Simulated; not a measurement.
# AlP (F-43m): refractive index against wavelength

The refractive index of AlP (F-43m) below the direct gap (3.35 eV on the mesh) is read from one computed spectrum, n = √(Re ε).

Symmetry: F-43m, No. 216, cubic system. Conventional cell: a = 5.451 Å, b = 5.451 Å, c = 5.451 Å, α = 90.00°, β = 90.00°, γ = 90.00°. P on site c is surrounded by 4 Al at 2.36 Å. Around Al on site a lie 4 P at 2.36 Å.

Method: PBE, independent particles, k-mesh 8×8×8 with interpolation inside its cells, Gaussian parameter 0.1 eV.

Launch of the response step: `dft run input.yaml --threads 4 --pin off --max-ram 8192MiB --backend cpu --events-out ev --progress --plain --runs-dir out`. The run took 3 s, on 4 threads of Arm Neoverse V1, with other jobs on the host.

```
wavelength (nm)  photon energy E (eV)       n
           1550                 0.800  2.9860
           1310                 0.946  3.0009
           1064                 1.165  3.0288
            850                 1.459  3.0776
            700                 1.771  3.1469
            633                 1.959  3.1989
            532                 2.331       ?
```

In the single-oscillator model n² − 1 = E₀E_d/(E₀² − E²), so 1/(n² − 1) = E₀/E_d − E²/(E₀E_d) is linear in E².

Working, on the rows shown:

| x = E² (eV²) | y = 1/(n² − 1) |
| --- | --- |
| 0.639837 | 0.126323 |
| 0.895757 | 0.124916 |
| 1.35784 | 0.122345 |
| 2.12762 | 0.118041 |
| 3.13716 | 0.112322 |
| 3.83641 | 0.108308 |

Means: x̄ = 1.9991, ȳ = 0.11871. Σ(x − x̄)(y − ȳ) = -0.04599, Σ(x − x̄)² = 8.164. Slope = -0.04599 / 8.164 = -0.005634; intercept = ȳ − slope · x̄ = 0.12997. Turned back into n, the line misses the rows shown by at most 0.00066.

Predict the last column of the withheld row from the fit.

At x = 5.4314 the line gives y = 0.099371, that is 3.3261. The run gave 3.3330, so the extrapolation is off by 0.0069, 2.0 % of the range in the table.

Refitted with all rows, the slope is -0.005706 and the intercept 0.13009. These give E₀ = √(intercept/−slope) = 4.77 eV and E_d = E₀/intercept = 36.7 eV; E₀ is 1.4 times the direct gap. The electronic limit at long wavelengths, without lattice vibrations, is n = √(1 + 1/intercept) = 2.947. The cell comes from an older database entry, whose edges can be off by a per cent or so. Excitons are left out and so are local fields; PBE gaps are as a rule too small.

[Logs are printed without paths, hosts, clocks, repeated set-up lines and the standing remarks that a program may print on its own settings, such as how far it seeks lower states.]
